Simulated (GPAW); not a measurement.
# GeSe2: optical spectrum from first principles, part 2 of 2

Wanted: where GeSe2 starts to absorb, how strongly, and its refractive index.

GPAW 26.7.0; DFT, PBE, plane-wave PAW (GPAW data sets), scalar-relativistic, RPA, optical limit.

So far. Step 2 (Ground state): There is a gap, 1.08 eV on this mesh (points off the mesh can give less), so no carriers' term is needed.

## 4. Dielectric function, RPA

Transitions between filled and empty bands, summed over the zone, give the optical response, so mesh, band count and broadening shape it.

The induced potential is part of this response.

This step: DFT, PBE, plane-wave PAW (GPAW data sets), scalar-relativistic, RPA, optical limit (GPAW 26.7.0).

df.py reads:

```python
from gpaw.response.df import DielectricFunction

df = DielectricFunction('full.gpw', frequencies={'type': 'nonlinear', 'domega0': 0.03, 'omega2': 8},
                        ecut=50,
                        eta=0.15,
                        nbands=65,
                        txt='df.txt')
for direction in ['x', 'z']:
    df.get_dielectric_function(xc='RPA', direction=direction, filename=f'df_{direction}.csv')
```

On the command line:

```sh
OMP_NUM_THREADS=1 python df.py
```

The program printed:

```text
Using integrator: PointIntegrator
NonLinearFrequencyDescriptor(from 0.000 to 38.575 eV, 430 points)
Nonperiodic BCs:  [False False False]
Using integrator: PointIntegrator
NonLinearFrequencyDescriptor(from 0.000 to 38.575 eV, 430 points)
Nonperiodic BCs:  [False False False]

Calculating chi0 body with:
    Ground state adapter containing:
    Number of spins: 1
    Number of kpoints: 512
    Number of irreducible kpoints: 78
    Number of completely occupied states: 16
    Number of partially occupied states: 16

    Linear response parametrization:
    q_c: [0.0, 0.0, 0.0]
    Number of frequency points: 430
    Planewave cutoff: 50.0
    Number of bands: 65
    Number of planewaves: 129
    Broadening (eta): 0.15

Integrating chi0 body.

Symmetries of q_c:
    Direct symmetries (Uq -> q): 4
    Indirect symmetries (TUq -> q): 4
In total 8 allowed symmetries.

78 groups of equivalent kpoints. 84.765625% reduction.

Integral kind: spectral function

Calculating chi0 optical extensions with:
    Ground state adapter containing:
    Number of spins: 1
    Number of kpoints: 512
    Number of irreducible kpoints: 78
    Number of completely occupied states: 16
    Number of partially occupied states: 16

    Linear response parametrization:
    Number of frequency points: 430
    Planewave cutoff: 50.0
    Number of bands: 65
    Number of planewaves: 129
    Broadening (eta): 0.15
Integrating chi0 head and wings.

Symmetries of q_c:
    Direct symmetries (Uq -> q): 4
    Indirect symmetries (TUq -> q): 4
In total 8 allowed symmetries.

78 groups of equivalent kpoints. 84.765625% reduction.

Integral kind: spectral function wings
```

It took 1.8 min on 1 thread of Arm Neoverse V2, shared host; peak memory 0.62 GiB.

This step gave:

* electronic dielectric constant ε∞, mean over x, y and z (by symmetry where fewer were run): 8.460
* main peak of Im epsilon, first axis: 4.881 eV

Values under the direct gap are tails of Lorentzian lines. The Im ε by photon energy; read off at these points:

```
photon energy (eV)   E ∥ x  E ∥ z
              0.00       0      0
              0.50  0.0920  0.134
              1.00   0.241  0.385
              1.50   0.756   1.65
              2.00    3.96   6.90
              2.50    6.86   7.58
              3.00    5.68   6.26
              3.50    4.94   7.18
              4.00    5.66   7.29
              4.50    8.06   9.95
              4.89    8.64   9.24
              5.00    8.45   8.82
              5.50    7.58   6.31
              6.00    6.68   5.10
              6.50    5.96   5.08
              7.00    5.11   4.57
              7.50    4.72   3.77
              8.00    4.39   3.09
              8.50    4.31   3.12
              9.00    3.99   3.39
              9.50    3.53   3.36
             10.00    3.01   2.89
             10.50    2.42   2.33
             11.00    2.20   1.89
             11.50    1.84   1.67
             12.00    1.53   1.42
             12.50    1.35   1.39
             13.00    1.24   1.34
             13.50    1.02   1.12
             14.00   0.930  0.958
             14.50   0.797  0.891
```

The Re ε by photon energy:

```
photon energy (eV)     E ∥ x   E ∥ z
               0.0      8.15    9.09
               0.5      8.29    9.30
               1.0      8.80    10.1
               1.5      10.1    11.8
               2.0      11.4    11.5
               2.5      8.63    7.49
               3.0      6.02    6.75
               3.5      5.84    6.24
               4.0      7.07    6.01
               4.5      6.27    4.03
               5.0      3.22   0.728
               5.5      1.92  -0.580
               6.0      1.05   0.499
               6.5     0.261   0.183
               7.0   -0.0206  -0.495
               7.5   -0.0292  -0.785
               8.0  -0.00562  -0.182
               8.5    -0.115   0.152
               9.0    -0.769  -0.103
               9.5     -1.05  -0.391
              10.0     -1.36  -0.946
              10.5     -1.06   -1.04
              11.0     -1.15  -0.877
              11.5     -1.11  -0.728
              12.0    -0.919  -0.592
              12.5    -0.780  -0.335
              13.0    -0.708  -0.401
              13.5    -0.605  -0.435
              14.0    -0.480  -0.326
              14.5    -0.365  -0.160
```

The reflectivity at normal incidence has structure finer than the step of the table below, so its rows give means over 0.5 eV, whole bins alone (the curve runs from 0 to 15.0 eV). Peaks (eV: height): E ∥ x 2.13: 31.7, 4.93: 34.0, 10.10: 37.3, 11.48: 37.2; E ∥ z 1.88: 34.7, 5.12: 38.8, 7.44: 32.9, 10.59: 34.3, 13.43: 28.2.

Reflectivity at normal incidence against photon energy; means over each step:

```
photon energy (eV)  E ∥ x (%)  E ∥ z (%)
               0.5       23.5       25.7
               1.0       24.7       27.2
               1.5       27.3       30.6
               2.0       31.0       33.9
               2.5       31.0       31.7
               3.0       27.3       29.0
               3.5       25.3       30.4
               4.0       27.6       31.1
               4.5       31.9       36.2
               5.0       33.7       38.3
               5.5       32.9       36.1
               6.0       32.5       30.1
               6.5       32.7       30.9
               7.0       31.3       31.9
               7.5       30.2       31.7
               8.0       29.3       26.4
               8.5       29.9       23.6
               9.0       32.7       25.8
               9.5       34.3       28.6
              10.0       36.8       32.8
              10.5       34.9       34.2
              11.0       35.8       32.9
              11.5       36.7       30.9
              12.0       35.8       29.3
              12.5       34.3       25.2
              13.0       34.0       26.2
              13.5       33.7       27.8
              14.0       31.6       26.2
              14.5       29.6       22.2
```

The refractive index n and extinction k by photon energy:

```
photon energy (eV)  n, E ∥ x  k, E ∥ x  n, E ∥ z  k, E ∥ z
                 0      2.85         0      3.01         0
                 1      2.97    0.0406      3.17    0.0607
                 2      3.43     0.578      3.52     0.980
                 3      2.67      1.06      2.82      1.11
                 4      2.84     0.996      2.78      1.31
                 5      2.48      1.71      2.19      2.02
                 6      1.98      1.69      1.68      1.52
                 7      1.60      1.60      1.43      1.60
                 8      1.48      1.48      1.21      1.28
                 9      1.28      1.55      1.28      1.32
                10     0.987      1.53      1.02      1.41
                11     0.815      1.35     0.777      1.22
                12     0.659      1.16     0.689      1.03
                13     0.600      1.03     0.707     0.949
                14     0.532     0.874     0.585     0.818
```

Values under the direct gap are tails of Lorentzian lines. The loss function −Im 1/ε at q → 0 by energy loss; read off at these points:

```
energy loss (eV)    E ∥ x    E ∥ z
             0.0        0        0
             0.5  0.00134  0.00155
             1.0  0.00311  0.00380
             1.5  0.00738   0.0117
             2.0   0.0270   0.0386
             2.5   0.0565   0.0668
             3.0   0.0829   0.0739
             3.5   0.0844   0.0793
             4.0   0.0690   0.0816
             4.5   0.0773   0.0864
             5.0    0.103    0.113
             5.5    0.124    0.157
             6.0    0.146    0.194
             6.5    0.167    0.197
             7.0    0.196    0.216
             7.5    0.212    0.254
             8.0    0.228    0.323
             8.5    0.232    0.319
             9.0    0.242    0.295
             9.5    0.260    0.294
            10.0    0.276    0.312
            10.5    0.347    0.358
            11.0    0.357    0.435
            11.5    0.398    0.503
            12.0    0.480    0.599
            12.5    0.555    0.682
            13.0    0.608    0.684
            13.5    0.725    0.777
            14.0    0.849    0.936
            14.5     1.04     1.09
```

At chosen wavelengths:

```
wavelength (nm)   n x    k x  R (%) x   1/α x   n z    k z  R (%) z   1/α z
           1064  3.02  0.055     25.2  1.6 µm  3.25  0.088     28.0  959 nm
            800  3.21  0.139     27.7  457 nm  3.47  0.267     30.8  239 nm
            532  3.26  0.943     31.5   45 nm  3.24  1.204     33.3   35 nm
            450  2.85  1.149     29.4   31 nm  2.85  1.145     29.3   31 nm
            405  2.66  1.030     26.4   31 nm  2.83  1.097     28.6   29 nm
            365  2.61  0.999     25.6   29 nm  2.87  1.257     30.7   23 nm
            193  1.80  1.706     33.0  9.0 nm  1.62  1.561     30.3  9.8 nm
```

Below the direct gap, k and the depth come from the tails of the Lorentzian lines, not from transitions.

Rows near the edge hang on the gap, which this functional as a rule makes too small, and phonon-assisted absorption is left out.

## 5. Summary of results

```json
{
  "electronic dielectric constant ε∞, mean over x, y and z (by symmetry where fewer were run) (RPA)": "8.46",
  "main peak of Im epsilon, first axis": "4.88 eV"
}
```

**Reading.** At this level (PBE, RPA) GeSe2 has a mean ε∞ = 8.46 and n = 2.92 at 1550 nm (E ∥ x), and Im ε peaks at 4.9 eV (E ∥ x). On the mesh the gap is 1.08 eV and the least direct gap 1.45 eV, so on this mesh the band edges lie at different points. Local fields change the static value along x from 10.03 to 8.15 (-19 %). Distinct maxima of Im ε, read by a parabola through the highest points, lie at 2.56 eV (7.0) and 4.88 eV (8.6) for E ∥ x. The static values by axis are 8.15 (x), 9.09 (z). Excitons and phonon-assisted transitions are missing; PBE gaps are as a rule too small, which pulls the onset down and ε∞ up. The sum runs over mesh points, so small or evenly spaced maxima can still be ripples of the mesh. Besides steps told in other documents, this task had 1 run with a known fault of program or setting; those not told in a step above aren't shown.

[Machine, clock and banner lines and Python warnings are left out of the logs.]

[Logs are printed without paths, hosts, clocks, repeated set-up lines and the standing remarks that a program may print on its own settings, such as how far it seeks lower states.]

[Hosts, paths, dates, database ids (printed as entryN), source tags and the programs' standing remarks are cut or masked in the printed files.]
